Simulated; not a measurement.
**HfO2: converging an optical spectrum**

Numerical settings are varied one series at a time, to find where the response of HfO2 stops changing and what that costs.

Main program and level: unnamed code; DFT, PBE, plane-wave PAW, default files, scalar-relativistic, independent-particle optical response without local fields.

### Step 1. Set-up

It takes space group Fm-3m (No. 225, cubic). The conventional cell has a = 5.115 Å, b = 5.115 Å, c = 5.115 Å, α = 90.00°, β = 90.00°, γ = 90.00°. Nearest to Hf lie 8 O at 2.21 Å. Nearest to O lie 4 Hf at 2.21 Å. Farther neighbours and most contacts between anions are not listed.

Coordinates:

```cif
data_structure
_symmetry_space_group_name_H-M 'P 1'
_symmetry_Int_Tables_number 1
_cell_length_a 3.6169
_cell_length_b 3.6169
_cell_length_c 3.6169
_cell_angle_alpha 60.000
_cell_angle_beta 60.000
_cell_angle_gamma 60.000
_cell_volume 33.46
loop_
_atom_site_label
_atom_site_type_symbol
_atom_site_fract_x
_atom_site_fract_y
_atom_site_fract_z
_atom_site_occupancy
Hf1 Hf 0.00000 0.00000 0.00000 1
O2 O 0.75000 0.75000 0.75000 1
O3 O 0.25000 0.25000 0.25000 1
```

### Step 2. Ground state and bands

First the ground state: is it a metal or has it a gap?

Contents of input.yaml:

```yaml
crystal:
  lattice:
    - [0.0, 2.5575, 2.5575]
    - [2.5575, 0.0, 2.5575]
    - [2.5575, 2.5575, 0.0]
  atoms:
    - { symbol: Hf, position: [0.0, 0.0, 0.0] }
    - { symbol: O, position: [0.75, 0.75, 0.75] }
    - { symbol: O, position: [0.25, 0.25, 0.25] }
kpoints:
  mp_grid: { grid: [8, 8, 8] }
  band_path:
    path:
      - [[0.0, 0.0, 0.0], [0.5, 0.0, 0.5], [0.5, 0.25, 0.75], [0.375, 0.375, 0.75], [0.0, 0.0, 0.0], [0.5, 0.5, 0.5], [0.625, 0.25, 0.625], [0.5, 0.25, 0.75], [0.5, 0.5, 0.5], [0.375, 0.375, 0.75]]
      - [[0.625, 0.25, 0.625], [0.5, 0.0, 0.5]]
    npoints: 5
scf:
  occupations: { method: fermi_dirac, width: 0.05 }
  n_extra_bands: 7
hamiltonian:
  xc: pbe
  pseudopotentials: { kind: paw }
output:
  forces: true
  stress: true
  populations: true
  write_bands: true
```

Run with:

```bash
> dft run input.yaml --threads 4 --pin off --max-ram 8192MiB --backend cpu --events-out ev --progress --plain --runs-dir out
```

Log:

```text
[...]
Crystal: 3 atoms, lattice volume = 33.456 Å³
Basis set: ecut = 420 eV, 645 PW (Γ), exchange–correlation on 50×50×50 points (8 copies of the dense FFT grid, shifted against one another)
Bands: 26, of which v1, the nominal top of the filled ones, is band 19 counted from 1 (18 counted from 0)
[...]
Space group: Fm-3m (ITA 225), of the structure as read, at distance tolerance 3.2e-5 Å
k-points: 29 of 512
[...]
preconditioner: auto → none  [insulator: Δε(μ)=3.739 eV  Ē_g=20.157 eV  σ=0.050 eV  W_gap=1.00  n_scr=14 (ndim 8)  ℏωp=38.5 eV  f_vac=0.066  D(μ)=0.00/eV (n_scr^D=0)  ε∞_Penn≈4.7]
[...]
SCF 1 converged in 6 iterations: F = -16861.407420 eV  dr2 = 1.53e-8
[...]
SCF converged after 6 iterations
Free energy (F): -16861.407420 eV
[...]
Fermi energy:    17.393790 eV
[...]
```

Wall time 0.68 s (4 threads of Arm Neoverse V2, shared host); peak memory 0.39 GiB.

There is a gap, 3.72 eV on the path, so no carriers' term is needed. The cell is left with a pressure of -2.5 GPa, as it stands unrelaxed at this level.

### Step 3. Spectrum

The spectrum is a sum over vertical transitions between filled and empty bands at the fixed density, so many empty bands are needed.

input.yaml, the sections that differ from step 2:

```yaml
kpoints:
  mp_grid: { grid: [8, 8, 8] }
scf:
  occupations: { method: fixed }
output:
  optics:
    e_range: [0, 15]
    de: 0.05
    sigma: 0.15
    nscf_kmesh: { grid: [12, 12, 12] }
    bands: { spectra_wanted_up_to: 15 }
# crystal, hamiltonian: as in step 2
```

Log:

```text
[...]
Crystal: 3 atoms, lattice volume = 33.456 Å³
Basis set: ecut = 420 eV, 645 PW (Γ)
Bands: 23, of which v1, the nominal top of the filled ones, is band 19 counted from 1 (18 counted from 0)
[...]
k-points: 29 of 512
[...]
SCF 1 converged in 9 iterations: F = -16861.407318 eV  dr2 = 8.81e-12
[...]
SCF converged after 9 iterations
Free energy (F): -16861.407318 eV
[...]
Fermi energy:    15.524900 eV
[...]
(head of the table of spectra)
# eps_inf(xx yy zz) = 5.494033 5.494033 5.494033
# eps_inf_bands = all
# eps_inf_summed_bands(xx yy zz) = 5.363348 5.363348 5.363348
# eps_inf_completed(xx yy zz) = 5.494033 5.494033 5.494033
# k_sum = mesh_cells
# eps2_relative_error = 0.0023
# eps_inf_relative_error = 0.0038
# f_sum_n_eff(xx yy zz) = 17.909999 17.909999 17.909999 of n_electrons = 38.000000
# f_sum_n_eff_momentum_only(xx yy zz) = 16.118671 16.118671 16.118671
# n_bands = 34
# n_bands_set_by = photon_energy
# valid_up_to_ev = 25.514582
# evaluated_top_ev = 90.450000
# all_electron_strengths = true
# band_completion = completed
# lanczos_steps = 8
# wanted_up_to_ev = 15.000000
# change_inside_cells = 0.0003 (estimated)
```

It took 6.9 s on 4 threads; peak memory 0.9 GiB; 24 s of CPU time.

Im ε, any direction against photon energy; read off at these points:

photon energy (eV), Im ε, any direction and a bar:
```
     3.50        0.0 
     4.00        0.0 
     4.50        1.1 ###
     5.00        4.0 ###########
     5.15        4.5 #############
     5.50        3.4 #########
     6.00        3.6 ##########
     6.50        5.6 ###############
     7.00        6.0 #################
     7.50        8.5 ########################
     8.00        9.4 ##########################
     8.50       10.1 ############################
     9.00       10.3 #############################
     9.10       10.8 ##############################
     9.50        6.7 ###################
    10.00        4.5 ############
    10.50        3.8 ###########
    11.00        3.5 ##########
    11.50        4.3 ############
    12.00        2.5 #######
    12.50        1.5 ####
    13.00        1.1 ###
    13.50        1.3 ####
    14.00        1.4 ####
    14.50        1.5 ####
    15.00        0.9 ##
```

The Im ε, any direction has its highest peak at 9.1 eV. 

### Step 4. K-mesh of the sum at mesh points

A plain sum over mesh points converges slowly, because sharp features of the joint density of states are sampled at few places.

input.yaml, as its differences from that of step 3:

```diff
@@ -21,3 +21,4 @@
     sigma: 0.15
-    nscf_kmesh: { grid: [12, 12, 12] }
+    nscf_kmesh: { grid: [5, 5, 5] }
+    kdotp_interpolation: "off"
     bands: { spectra_wanted_up_to: 15 }
```

The other runs of the series differ from it in this setting alone.

```csv
k-mesh of the sum at mesh points,"electronic dielectric constant ε∞, mean over x, y and z (by symmetry where fewer were run)",against the last (%),curve against the last (%),time,memory (GiB)
5×5×5,5.498,+0.12,31.9,1.8 s,0.37
6×6×6,5.494,+0.04,29.0,1.9 s,0.39
8×8×8,5.492,+0.00,15.7,2.5 s,0.41
11×11×11,5.492,+0.00,6.4,3.8 s,0.45
15×15×15,5.492,+0.00,3.1,6.8 s,0.55
20×20×20,5.492,+0.00,0.0,13 s,0.78
```

The curve's departure is the area between Im ε of a run and of the last, over the area under the last, as far as both reach. Times are for 4 threads of Arm Neoverse V2, shared host.

The Im ε has structure finer than the step of the table below, so its rows give means over 0.5 eV, whole bins alone (the curve runs from 0 to 15 eV). Peaks (eV: height): 5×5×5 4.95: 5.66, 5.95: 5.59, 6.75: 9.54, 7.85: 16.0, 8.35: 13.1, 9.20: 10.6, 9.50: 11.4; 11×11×11 6.80: 7.31, 7.75: 10.0, 8.75: 10.9; 20×20×20 9.10: 10.9.

The runs together. The Im ε by photon energy; means over each step:

```csv
photon energy (eV),5×5×5,11×11×11,20×20×20
3.5,0,1.1e-4,3.1e-5
4.0,0.0857,0.0110,0.00932
4.5,1.22,1.16,1.21
5.0,3.71,3.91,3.88
5.5,3.44,3.64,3.60
6.0,4.76,3.67,3.72
6.5,5.64,5.33,5.40
7.0,3.65,6.05,6.13
7.5,8.64,8.81,8.41
8.0,12.0,9.12,9.38
8.5,8.90,9.86,9.85
9.0,8.08,10.2,10.1
9.5,9.14,6.87,6.86
10.0,3.71,4.48,4.50
10.5,3.35,3.88,3.82
11.0,4.79,3.55,3.59
11.5,3.49,3.92,3.99
12.0,2.37,2.56,2.52
12.5,1.47,1.56,1.56
13.0,1.14,1.07,1.12
13.5,1.33,1.32,1.27
14.0,1.69,1.44,1.46
14.5,1.10,1.42,1.41
```

Even the cheapest run, 5×5×5, lies within 1 % of the last. The whole curve is within 5 % from 15×15×15 on.

### Step 5. K-mesh with k·p interpolation

Interpolation inside the mesh's cells should converge on much coarser meshes.

input.yaml, as its differences from that of step 4:

```diff
@@ -21,4 +21,3 @@
     sigma: 0.15
-    nscf_kmesh: { grid: [5, 5, 5] }
-    kdotp_interpolation: "off"
+    nscf_kmesh: { grid: [4, 4, 4] }
     bands: { spectra_wanted_up_to: 15 }
```

The other runs of the series differ from it in this setting alone.

```csv
k-mesh with k·p interpolation,"electronic dielectric constant ε∞, mean over x, y and z (by symmetry where fewer were run)",against the last (%),main peak (eV),curve against the last (%),time,memory (GiB)
4×4×4,5.5,+0.13,9.09,0.4,2.1 s,0.58
6×6×6,5.494,+0.02,9.09,0.1,3.1 s,0.64
8×8×8,5.494,+0.01,9.09,0.0,4.8 s,0.7
12×12×12,5.494,+0.02,9.09,0.1,6.9 s,0.9
16×16×16,5.493,+0.00,9.09,0.0,12 s,1.2
```

Times are for 4 threads of Arm Neoverse V2, shared host.

The runs together. Table of Im ε by photon energy; read off at these points:

```csv
photon energy (eV),4×4×4,8×8×8,16×16×16
3.50,0,0,0
4.00,0.00429,0.00403,0.00404
4.50,1.15,1.13,1.13
5.00,4.03,4.01,4.01
5.15,4.54,4.54,4.54
5.50,3.39,3.39,3.39
6.00,3.61,3.58,3.58
6.50,5.57,5.58,5.58
7.00,6.02,5.98,5.98
7.50,8.52,8.49,8.49
8.00,9.46,9.37,9.37
8.50,10.0,10.1,10.1
9.00,10.3,10.3,10.3
9.10,10.8,10.8,10.8
9.50,6.70,6.70,6.70
10.00,4.47,4.47,4.47
10.50,3.82,3.82,3.82
11.00,3.50,3.50,3.50
11.50,4.29,4.29,4.29
12.00,2.49,2.50,2.50
12.50,1.54,1.54,1.54
13.00,1.09,1.08,1.08
13.50,1.28,1.28,1.28
14.00,1.39,1.38,1.38
14.50,1.45,1.46,1.46
15.00,0.881,0.872,0.871
```

Even the cheapest run, 4×4×4, lies within 1 % of the last. The whole curve is within 5 % from 4×4×4 on.

### Step 6. Number of bands

Each empty band adds transitions at higher energy and a little to the static response.

input.yaml, as its differences from that of step 5:

```diff
@@ -21,3 +21,3 @@
     sigma: 0.15
-    nscf_kmesh: { grid: [4, 4, 4] }
-    bands: { spectra_wanted_up_to: 15 }
+    nscf_kmesh: { grid: [12, 12, 12] }
+    bands: { spectra_wanted_up_to: 6 }
```

The other runs of the series differ from it in this setting alone.

```csv
number of bands,ε∞ from the summed bands alone,against the last (%),time,memory (GiB)
25 bands,4.85,-11.05,6.7 s,0.8
29 bands,5.182,-4.96,6.5 s,0.86
34 bands,5.363,-1.63,6.9 s,0.9
45 bands,5.42,-0.59,7.3 s,0.94
64 bands,5.452,+0.00,8.5 s,0.98
```

Times are for 4 threads of Arm Neoverse V2, shared host.

The runs together. The Im ε by photon energy; read off at these points:

```csv
photon energy (eV),25 bands,34 bands = 64 bands
3.750,2.6e-4,2.6e-4
4.000,0.00413,0.00411
4.250,0.0578,0.0575
4.500,1.13,1.12
4.750,2.75,2.75
5.000,4.00,4.00
5.150,4.53,4.53
5.250,4.39,4.39
5.500,3.39,3.39
5.750,3.50,3.50
6.000,3.58,3.58
6.250,4.35,4.35
6.500,5.58,5.57
6.750,5.88,5.87
7.000,5.98,5.98
7.250,6.97,6.96
7.500,8.48,8.48
7.750,9.53,9.53
```

From 45 bands on, the result stays within 1 % of the last run, at 85 % of its time. With the program's estimate for the higher bands added, the runs give 5.493 to 5.496, so the estimate removes most of this error.

### Step 7. Basis size

The basis has to describe filled and empty states alike.

input.yaml, as its differences from that of step 6:

```diff
@@ -16,2 +16,4 @@
   pseudopotentials: { kind: paw }
+basis:
+  ecutwfc: 230.0
 output:
@@ -22,2 +24,2 @@
     nscf_kmesh: { grid: [12, 12, 12] }
-    bands: { spectra_wanted_up_to: 6 }
+    bands: { spectra_wanted_up_to: 15 }
```

The other runs of the series differ from it in this setting alone.

```csv
basis size,"electronic dielectric constant ε∞, mean over x, y and z (by symmetry where fewer were run)",against the last (%),main peak (eV),curve against the last (%),time,memory (GiB)
230 eV,5.698,+3.73,9.07,10.2,4.7 s,0.82
290 eV,5.515,+0.41,9.06,1.7,5.6 s,0.85
360 eV,5.511,+0.34,9.09,0.6,6.1 s,0.89
420 eV,5.494,+0.02,9.09,0.1,6.9 s,0.9
520 eV,5.493,-0.00,9.09,0.0,8.6 s,0.92
670 eV,5.493,+0.00,9.09,0.0,11 s,0.97
```

Times are for 4 threads of Arm Neoverse V2, shared host.

From 290 eV on, the result stays within 1 % of the last run, at 49 % of its time. The whole curve is within 5 % from 290 eV on.

### Step 8. K-mesh of the static perturbation run

This series holds local fields and the functional's kernel, unlike the sums above. Perturbation theory needs no empty bands, but the field response converges with the mesh more slowly than the energy.

input.yaml, the sections that differ from step 7:

```yaml
kpoints:
  mp_grid: { grid: [4, 4, 4] }
dielectric:
  field_mesh: kpoints
# crystal, scf, hamiltonian: as in step 7
# basis: removed
# output: removed
```

The other runs of the series differ from it in this setting alone.

```csv
k-mesh of the static perturbation run,"electronic dielectric constant ε∞, mean over x, y and z (by symmetry where fewer were run)",against the last (%),time,memory (GiB)
4×4×4,5.134,-3.34,1.4 s,0.4
6×6×6,5.299,-0.24,3.4 s,0.43
8×8×8,5.311,-0.02,4.7 s,0.49
10×10×10,5.312,+0.00,7.1 s,0.61
```

Times are for 4 threads of Arm Neoverse V2, shared host.

From 6×6×6 on, the result stays within 1 % of the last run, at 47 % of its time.

### Step 9. Results

| Quantity | Value |
| --- | --- |
| k-mesh of the sum at mesh points | 5×5×5 (5.498, 1.8 s) |
| k-mesh with k·p interpolation | 4×4×4 (5.500, 2.1 s) |
| number of bands | 45 bands (5.420, 7.3 s) |
| basis size | 290 eV (5.515, 5.6 s) |
| k-mesh of the static perturbation run | 6×6×6 (5.299, 3.4 s) |

Settings that hold the static response within 1 %: number of bands (summed bands alone): 45 bands; basis size: 290 eV; k-mesh of the static perturbation run: 6×6×6; k-mesh with k·p interpolation: 4×4×4; k-mesh of the sum at mesh points: 5×5×5. The static response is most sensitive to the number of bands (summed bands alone), where the cheapest run is off by 11.0 %. For the whole curve within 5 %: k-mesh of the sum at mesh points: 15×15×15; k-mesh with k·p interpolation: 4×4×4; basis size: 290 eV. Converging each setting alone doesn't prove that they hold together. Convergence concerns the numerics only. In the base spectrum excitons and phonon-assisted transitions are missing, and so are local fields; PBE gaps are as a rule too small, which pulls the onset down and ε∞ up. In the base run ε includes the program's bounded estimate of what the bands above those summed add. Spin-orbit coupling is left out although heavy atoms are present.

[Logs are printed without paths, hosts, clocks, repeated set-up lines and the standing remarks that a program may print on its own settings, such as how far it seeks lower states.]

[Hosts, paths, dates, database ids (printed as entryN), source tags and the programs' standing remarks are cut or masked in the printed files.]
